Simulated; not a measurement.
# Zr_Si in Si3N4 (P6_3/m): charge-transition levels and formation energies

Aim: at which Fermi levels does Zr_Si in Si3N4 (P6_3/m) change its charge? The model is a cell of 126 host atoms with 1 Si taken out and 1 Zr put in.

Method: place-levels on PBEsol runs: charge-transition levels and formation energies with image-charge correction and potential alignment at the atomic sites; PAW set soft_1.

## (1) The starting structure

The cell holds 126 atoms: 53 Si, 72 N and 1 Zr. Its edges and angles: a = 13.206 Å, b = 13.206 Å, c = 8.731 Å, α = 90.0°, β = 90.0°, γ = 120.0°. It derives from Si3N4 (space group P6_3/m). Nearest the centre at fractional (0.353, 0.473, 0.583): Zr44 at 0.00 Å, N62 at 1.73 Å, N113 at 1.74 Å, N71 at 1.74 Å, N67 at 1.74 Å, Si86 at 2.91 Å, Si2 at 2.91 Å, Si56 at 3.00 Å.

The host's dielectric constants go in as inputs: (4.29, 4.29, 4.37) for the electrons alone, (8.29, 8.29, 8.25) with the ions, from a response run on this crystal (DFPT, PBEsol) at that run's own cell.

The cell's shortest repeat is 8.7 Å.

## (2) What was run first

Levels follow from differences of total energies between charge states, each relaxed by itself.

Random displacements of about 0.05 Å break the site symmetry at the start, so that the relaxation can reach a distorted minimum if there is one. Forces are taken at one point at (¼, ¼, ¼). The cell holds 1 electron more than the neutral one, with a uniform background that keeps it neutral on the whole. The electron count is odd, so at least one spin is unpaired; this run locks the moment at 1 μB.

The sampling was tested on the host first: at the k-points planned (1x1x1 shifted 0.25 0.25 0.25) its energy lies 0.000 eV an atom from the dense-mesh value, under the bound of 0.02 eV set for this test; that bounds the host's error, not the defect's.

One of the inputs; charge, spin and start change from state to state.

File qm1_M1.relax/input.yaml:

```yaml
crystal:
  lattice:
    - [11.43668588, 6.60297367, 0.0]
    - [-11.43668588, 6.60297367, 0.0]
    - [0.0, 0.0, 8.73076733]
  atoms:
    - { symbol: Si, position: [0.01950046, 0.80655545, 0.25] }
    - { symbol: Si, position: [0.3528338, 0.47322211, 0.25] }
    - { symbol: Si, position: [0.68616713, 0.13988878, 0.25] }
    - { symbol: Si, position: [0.21294502, 0.01950046, 0.08333333] }
    - { symbol: Si, position: [0.54627835, 0.68616713, 0.08333333] }
    - { symbol: Si, position: [0.87961168, 0.3528338, 0.08333333] }
    - { symbol: Si, position: [0.13988878, 0.45372165, 0.08333333] }
    - { symbol: Si, position: [0.47322211, 0.12038832, 0.08333333] }
    - { symbol: Si, position: [0.80655545, 0.78705498, 0.08333333] }
    - { symbol: Si, position: [0.19344455, 0.21294502, 0.25] }
    - { symbol: Si, position: [0.52677789, 0.87961168, 0.25] }
    - { symbol: Si, position: [0.86011122, 0.54627835, 0.25] }
    - { symbol: Si, position: [0.12038832, 0.6471662, 0.25] }
    - { symbol: Si, position: [0.45372165, 0.31383287, 0.25] }
    - { symbol: Si, position: [0.78705498, 0.98049954, 0.25] }
    - { symbol: Si, position: [0.31383287, 0.86011122, 0.08333333] }
    - { symbol: Si, position: [0.6471662, 0.52677789, 0.08333333] }
    - { symbol: Si, position: [0.98049954, 0.19344455, 0.08333333] }
    - { symbol: "N", position: [0.0, 0.66666667, 0.25] }
    - { symbol: "N", position: [0.33333333, 0.33333333, 0.25] }
    - { symbol: "N", position: [0.66666667, 0.0, 0.25] }
    - { symbol: "N", position: [0.0, 0.33333333, 0.08333333] }
    - { symbol: "N", position: [0.33333333, 0.0, 0.08333333] }
    - { symbol: "N", position: [0.66666667, 0.66666667, 0.08333333] }
    - { symbol: "N", position: [0.21345843, 0.45653274, 0.25] }
    - { symbol: "N", position: [0.54679176, 0.12319941, 0.25] }
    - { symbol: "N", position: [0.8801251, 0.78986608, 0.25] }
    - { symbol: "N", position: [0.09025902, 0.8801251, 0.08333333] }
    - { symbol: "N", position: [0.42359235, 0.54679176, 0.08333333] }
    - { symbol: "N", position: [0.75692569, 0.21345843, 0.08333333] }
    - { symbol: "N", position: [0.12319941, 0.57640765, 0.08333333] }
    - { symbol: "N", position: [0.45653274, 0.24307431, 0.08333333] }
    - { symbol: "N", position: [0.78986608, 0.90974098, 0.08333333] }
    - { symbol: "N", position: [0.21013392, 0.09025902, 0.25] }
    - { symbol: "N", position: [0.54346726, 0.75692569, 0.25] }
    - { symbol: "N", position: [0.87680059, 0.42359235, 0.25] }
    - { symbol: "N", position: [0.1198749, 0.21013392, 0.08333333] }
    - { symbol: "N", position: [0.45320824, 0.87680059, 0.08333333] }
    - { symbol: "N", position: [0.78654157, 0.54346726, 0.08333333] }
    - { symbol: "N", position: [0.24307431, 0.78654157, 0.25] }
    - { symbol: "N", position: [0.57640765, 0.45320824, 0.25] }
    - { symbol: "N", position: [0.90974098, 0.1198749, 0.25] }
    - { symbol: Si, position: [0.01950046, 0.80655545, 0.58333333] }
    - { symbol: Zr, position: [0.3528338, 0.47322211, 0.58333333] }
    - { symbol: Si, position: [0.68616713, 0.13988878, 0.58333333] }
    - { symbol: Si, position: [0.21294502, 0.01950046, 0.41666667] }
    - { symbol: Si, position: [0.54627835, 0.68616713, 0.41666667] }
    - { symbol: Si, position: [0.87961168, 0.3528338, 0.41666667] }
    - { symbol: Si, position: [0.13988878, 0.45372165, 0.41666667] }
    - { symbol: Si, position: [0.47322211, 0.12038832, 0.41666667] }
    - { symbol: Si, position: [0.80655545, 0.78705498, 0.41666667] }
    - { symbol: Si, position: [0.19344455, 0.21294502, 0.58333333] }
    - { symbol: Si, position: [0.52677789, 0.87961168, 0.58333333] }
    - { symbol: Si, position: [0.86011122, 0.54627835, 0.58333333] }
    - { symbol: Si, position: [0.12038832, 0.6471662, 0.58333333] }
    - { symbol: Si, position: [0.45372165, 0.31383287, 0.58333333] }
    - { symbol: Si, position: [0.78705498, 0.98049954, 0.58333333] }
    - { symbol: Si, position: [0.31383287, 0.86011122, 0.41666667] }
    - { symbol: Si, position: [0.6471662, 0.52677789, 0.41666667] }
    - { symbol: Si, position: [0.98049954, 0.19344455, 0.41666667] }
    - { symbol: "N", position: [0.0, 0.66666667, 0.58333333] }
    - { symbol: "N", position: [0.33333333, 0.33333333, 0.58333333] }
    - { symbol: "N", position: [0.66666667, 0.0, 0.58333333] }
    - { symbol: "N", position: [0.0, 0.33333333, 0.41666667] }
    - { symbol: "N", position: [0.33333333, 0.0, 0.41666667] }
    - { symbol: "N", position: [0.66666667, 0.66666667, 0.41666667] }
    - { symbol: "N", position: [0.21345843, 0.45653274, 0.58333333] }
    - { symbol: "N", position: [0.54679176, 0.12319941, 0.58333333] }
    - { symbol: "N", position: [0.8801251, 0.78986608, 0.58333333] }
    - { symbol: "N", position: [0.09025902, 0.8801251, 0.41666667] }
    - { symbol: "N", position: [0.42359235, 0.54679176, 0.41666667] }
    - { symbol: "N", position: [0.75692569, 0.21345843, 0.41666667] }
    - { symbol: "N", position: [0.12319941, 0.57640765, 0.41666667] }
    - { symbol: "N", position: [0.45653274, 0.24307431, 0.41666667] }
    - { symbol: "N", position: [0.78986608, 0.90974098, 0.41666667] }
    - { symbol: "N", position: [0.21013392, 0.09025902, 0.58333333] }
    - { symbol: "N", position: [0.54346726, 0.75692569, 0.58333333] }
    - { symbol: "N", position: [0.87680059, 0.42359235, 0.58333333] }
    - { symbol: "N", position: [0.1198749, 0.21013392, 0.41666667] }
    - { symbol: "N", position: [0.45320824, 0.87680059, 0.41666667] }
    - { symbol: "N", position: [0.78654157, 0.54346726, 0.41666667] }
    - { symbol: "N", position: [0.24307431, 0.78654157, 0.58333333] }
    - { symbol: "N", position: [0.57640765, 0.45320824, 0.58333333] }
    - { symbol: "N", position: [0.90974098, 0.1198749, 0.58333333] }
    - { symbol: Si, position: [0.01950046, 0.80655545, 0.91666667] }
    - { symbol: Si, position: [0.3528338, 0.47322211, 0.91666667] }
    - { symbol: Si, position: [0.68616713, 0.13988878, 0.91666667] }
    - { symbol: Si, position: [0.21294502, 0.01950046, 0.75] }
    - { symbol: Si, position: [0.54627835, 0.68616713, 0.75] }
    - { symbol: Si, position: [0.87961168, 0.3528338, 0.75] }
    - { symbol: Si, position: [0.13988878, 0.45372165, 0.75] }
    - { symbol: Si, position: [0.47322211, 0.12038832, 0.75] }
    - { symbol: Si, position: [0.80655545, 0.78705498, 0.75] }
    - { symbol: Si, position: [0.19344455, 0.21294502, 0.91666667] }
    - { symbol: Si, position: [0.52677789, 0.87961168, 0.91666667] }
    - { symbol: Si, position: [0.86011122, 0.54627835, 0.91666667] }
    - { symbol: Si, position: [0.12038832, 0.6471662, 0.91666667] }
    - { symbol: Si, position: [0.45372165, 0.31383287, 0.91666667] }
    - { symbol: Si, position: [0.78705498, 0.98049954, 0.91666667] }
    - { symbol: Si, position: [0.31383287, 0.86011122, 0.75] }
    - { symbol: Si, position: [0.6471662, 0.52677789, 0.75] }
    - { symbol: Si, position: [0.98049954, 0.19344455, 0.75] }
    - { symbol: "N", position: [0.0, 0.66666667, 0.91666667] }
    - { symbol: "N", position: [0.33333333, 0.33333333, 0.91666667] }
    - { symbol: "N", position: [0.66666667, 0.0, 0.91666667] }
    - { symbol: "N", position: [0.0, 0.33333333, 0.75] }
    - { symbol: "N", position: [0.33333333, 0.0, 0.75] }
    - { symbol: "N", position: [0.66666667, 0.66666667, 0.75] }
    - { symbol: "N", position: [0.21345843, 0.45653274, 0.91666667] }
    - { symbol: "N", position: [0.54679176, 0.12319941, 0.91666667] }
    - { symbol: "N", position: [0.8801251, 0.78986608, 0.91666667] }
    - { symbol: "N", position: [0.09025902, 0.8801251, 0.75] }
    - { symbol: "N", position: [0.42359235, 0.54679176, 0.75] }
    - { symbol: "N", position: [0.75692569, 0.21345843, 0.75] }
    - { symbol: "N", position: [0.12319941, 0.57640765, 0.75] }
    - { symbol: "N", position: [0.45653274, 0.24307431, 0.75] }
    - { symbol: "N", position: [0.78986608, 0.90974098, 0.75] }
    - { symbol: "N", position: [0.21013392, 0.09025902, 0.91666667] }
    - { symbol: "N", position: [0.54346726, 0.75692569, 0.91666667] }
    - { symbol: "N", position: [0.87680059, 0.42359235, 0.91666667] }
    - { symbol: "N", position: [0.1198749, 0.21013392, 0.75] }
    - { symbol: "N", position: [0.45320824, 0.87680059, 0.75] }
    - { symbol: "N", position: [0.78654157, 0.54346726, 0.75] }
    - { symbol: "N", position: [0.24307431, 0.78654157, 0.91666667] }
    - { symbol: "N", position: [0.57640765, 0.45320824, 0.91666667] }
    - { symbol: "N", position: [0.90974098, 0.1198749, 0.91666667] }
  host:
    repeats: [1, 1, 3]
    atoms:
      - { symbol: Si, position: [0.01950046, 0.80655545, 0.75] }
      - { symbol: Si, position: [0.3528338, 0.47322211, 0.75] }
      # ... 40 more atoms of the perfect host
total_charge: -1
basis:
  ecutwfc: 420
  xc_grid: 2
hamiltonian:
  xc: pbesol
  pseudopotentials: { kind: paw, paw: { folder: soft_1 }, xc_functional: pbe }
kpoints:
  mp_grid: { grid: [1, 1, 1], shift: [0.25, 0.25, 0.25] }
magnetization:
  spin_polarized: true
  initial_magnetization: 1
  spin_locking: { lock_magnetization: hard }
scf:
  occupations: { method: fixed }
  max_iter: 60
output:
  forces: true
  charged_corrections:
    epsilon: [4.29, 4.29, 4.37]
    static_epsilon: [8.29, 8.29, 8.25]
    defect_position: [0.352834, 0.473222, 0.583333]
relax:
  f_tol: 0.02
  max_steps: 80
  random_displacement: { amplitude: 0.05, seed: 4636 }
checkpoint:
  write: "../qm1_M1.relax.run"
  compress: false
  write_wavefunctions: true
  write_every: 100000
```

Started as:

```sh
> dft run input.yaml --threads 4 --pin off --max-ram 15073MiB --backend cpu --events-out ev --progress --plain --runs-dir out
```

The relaxed structure is kept and the sampling changed to a 2×2×2 shifted mesh.

The run of this state that the levels use, under PBEsol:

File qm1_M1.point/input.yaml:

```yaml
crystal:
  checkpoint: "../qm1_M1.relax.run"
  host: checkpoint
total_charge: -1
basis:
  ecutwfc: 420
  xc_grid: 2
hamiltonian:
  xc: pbesol
  pseudopotentials: { kind: paw, paw: { folder: soft_1 }, xc_functional: pbe }
kpoints:
  mp_grid: { grid: [2, 2, 2], shift: [0.5, 0.5, 0.5] }
magnetization:
  spin_polarized: true
  initial_magnetization: 1
  spin_locking: { lock_magnetization: hard }
scf:
  occupations: { method: fermi_dirac, width: 0.01 }
  max_iter: 60
output:
  forces: true
  eigenvalues: true
  charged_corrections:
    epsilon: [4.29, 4.29, 4.37]
    static_epsilon: [8.29, 8.29, 8.25]
    defect_position: [0.352834, 0.473222, 0.583333]
  eigenstates: { localisation: true }
  populations: true
  efg: {}
  band_densities: [{ bands: [v1, v1] }, { bands: [c1, c1] }]
  write_density: true
  write_potential: true
  volumetric_format: npy
checkpoint:
  read: "../qm1_M1.relax.run"
  write: "../qm1_M1.point.run"
  compress: false
  write_wavefunctions: false
  write_every: 100000
```

Relaxations under PBEsol at one point at (¼, ¼, ¼); times on 4 threads of Intel Xeon Platinum 8259CL at 2.50GHz (Skylake/Cascade Lake), shared host:

```
charge  moment (μB)  occupations    outcome  steps  largest displacement against the far atoms (Å)     time
    −1            1        fixed  converged      9                                            0.34  6.6 min
     0            0        fixed  converged      6                                            0.29  3.2 min
    +1            1        fixed  converged      6                                            0.29  8.7 min
```

Single points under PBEsol at a 2×2×2 shifted mesh; times on 4 threads of Intel Xeon Platinum 8259CL at 2.50GHz (Skylake/Cascade Lake), shared host:

```
charge  moment (μB)  occupations    outcome     time
    −1            1  fermi-dirac  converged  8.3 min
     0            0  fermi-dirac  converged  3.9 min
    +1            1  fermi-dirac  converged   11 min
```

Distances (Å) from Zr44 to the nearest atoms after relaxation with PBEsol:

```
charge  moment (μB)      1.      2.      3.      4.      5.       6.
    −1            1  N 1.99  N 1.99  N 2.04  N 2.12  N 2.65  Si 2.92
     0            0  N 1.98  N 1.98  N 1.99  N 2.02  N 2.82  Si 2.97
    +1            1  N 1.98  N 1.98  N 2.00  N 2.02  N 2.82  Si 2.97
```

## (3) Placing the levels, PBEsol

A charged cell interacts with its images and the background, and its potential has another zero than the host's. place-levels removes the first by a point-charge model, screened by the static dielectric constant since the ions have relaxed around the charge, and the second by comparing potentials at atoms far from the defect.

The host is a run of the defect-free crystal in the same cutoffs, grids and k-points, so that basis and sampling errors cancel in part in the differences. Its band edges come from a run of the primitive cell that searches the zone for them. The host is run in a cell of 42 atoms on a matching mesh. Chemical potentials are energies per atom of Si (diamond) and Zr (hcp), run with the same functional and cutoff.

File levels.point.yaml:

```yaml
host:
  run: host.point.run
  levels_from: { run: edges.point.run }
states: [qm1_M1.point.run, q0.point.run, qp1_M1.point.run]
geometry_from:
  qm1_M1.point.run: qm1_M1.relax.run
  q0.point.run: q0.relax.run
  qp1_M1.point.run: qp1_M1.relax.run
  host.point.run: host.relax.run
chemical_potentials:
  Si:
    energy: -621.49341
    dataset: <sha256 of the dataset>
  Zr:
    energy: -4128.657741
    dataset: "<sha256 of the dataset>"
epsilon: [4.29, 4.29, 4.37]
static_epsilon: [8.29, 8.29, 8.25]
vertical:
  - { from: qm1_M1.point.run, to: qm1_M1.point_neutral.run }
  - { from: qp1_M1.point.run, to: qp1_M1.point_neutral.run }
```

Started as:

```sh
> dft place-levels levels.point.yaml -- --threads 4 --pin off --max-ram 15073MiB
```

Numbers of over 12 decimals in the logs are rounded to 6 here.

Log:

```text
[... repeated set-up lines and file paths are left out, and long positions are rounded to six places ...]
(+1/0) 0.000 eV above the valence edge (-0.297 eV without the band-filling correction), 4.186 eV under the conduction edge
(0/-1) 3.625 eV above the valence edge, 0.561 eV under the conduction edge
formation energy of charge +1: +1.062 eV with the Fermi level at the valence edge
formation energy of charge 0: +1.062 eV with the Fermi level at the valence edge
formation energy of charge -1: +4.687 eV with the Fermi level at the valence edge
vertical -1 to 0: no energy, since no alignment is typed
  the change from vertical[0].from (qm1_M1.point.run) to vertical[0].to (qm1_M1.point_neutral.run): by its potential at epsilon [4.29, 4.29, 4.37] it stands at 0.449 0.534 0.583, with an rms radius of about 2.2 Å (1.4 1.4 1.0 Å across the planes of the cell's [...]
vertical +1 to 0: no energy, since no alignment is typed
  the change from vertical[1].from (qp1_M1.point.run) to vertical[1].to (qp1_M1.point_neutral.run): by its potential at epsilon [4.29, 4.29, 4.37] it stands at 0.011 0.394 0.080, with an rms radius of about 8.2 Å (4.9 5.3 3.9 Å across the planes of the cell's [...]
  edges by pbesol of host.levels_from (edges.point.run), its mesh sampled to repeats of 26.19 Å (the valence edge +0.130 eV and the conduction edge -0.336 eV from those of the host's own run), gap 4.186 eV; the host is sampled to repeats of 26.41 Å
  the defect's cells are sampled to repeats of 26.41 Å, like sampling
  charge +1: -64478.3158 eV with its correction of +0.288 eV, at epsilon [8.29, 8.29, 8.25], aligned at sites: +0.0699 eV, mean over 89 atomic sites at or beyond 4.37 Å from the defect at [0.3528, 0.4732, 0.5833], with +0.000000 for the charge's moments and [...]
  states[2] (qp1_M1.point.run): levels filled in part (TS 0.002 eV): its energy is of no whole electron's
  charge 0: +0.000 eV for its dipole among its images, +0.000 omitted
  charge -1: -64458.7447 eV with its correction of +0.024 eV, at epsilon [8.29, 8.29, 8.25], aligned at sites: +0.1945 eV, mean over 89 atomic sites at or beyond 4.37 Å from the defect at [0.3528, 0.4732, 0.5833], with +0.012533 for the charge's moments and [...]
  of states[2] (qp1_M1.point.run): it parts from the run at its places by a charge that spreads by about 5.3 Å along one vector (2 Å or more is wide), by its potential at epsilon [4.29, 4.29, 4.37], taken for that of held ions (one typed too small widens it), [...]
  of states[0] (qm1_M1.point.run): stability_check_not_made
  of vertical[0].from (qm1_M1.point.run): stability_check_not_made
  vertical[1].from (qp1_M1.point.run): levels filled in part (TS 0.002 eV): its energy is of no whole electron's
  of vertical[1].from (qp1_M1.point.run): its moments are held at its close (magnetization.spin_locking), by a field of 0.012 eV a Bohr magneton, and its energy and levels are of the state that this holds: a run that lets them go can end lower; [...]
```

The job ended after 1.3 s (4 threads of Intel Xeon Platinum 8259CL at 2.50GHz (Skylake/Cascade Lake), shared host).

[end of part 1 of 2]

[Logs are printed without paths, hosts, clocks, repeated set-up lines and the standing remarks that a program may print on its own settings, such as how far it seeks lower states.]

[Hosts, paths, dates, database ids (printed as entryN), source tags and the programs' standing remarks are cut or masked in the printed files.]

[Where a table of states has a column of steps, it counts the stored structures, which are thinned; the runs took as many ionic steps or more.]

[A defect's name tells the site on which it was built; relaxed atoms can leave that site.]

[For some hosts the program warned that the k-mesh of the response run may be too coarse for force constants and the static dielectric constant; such warnings are not shown here.]
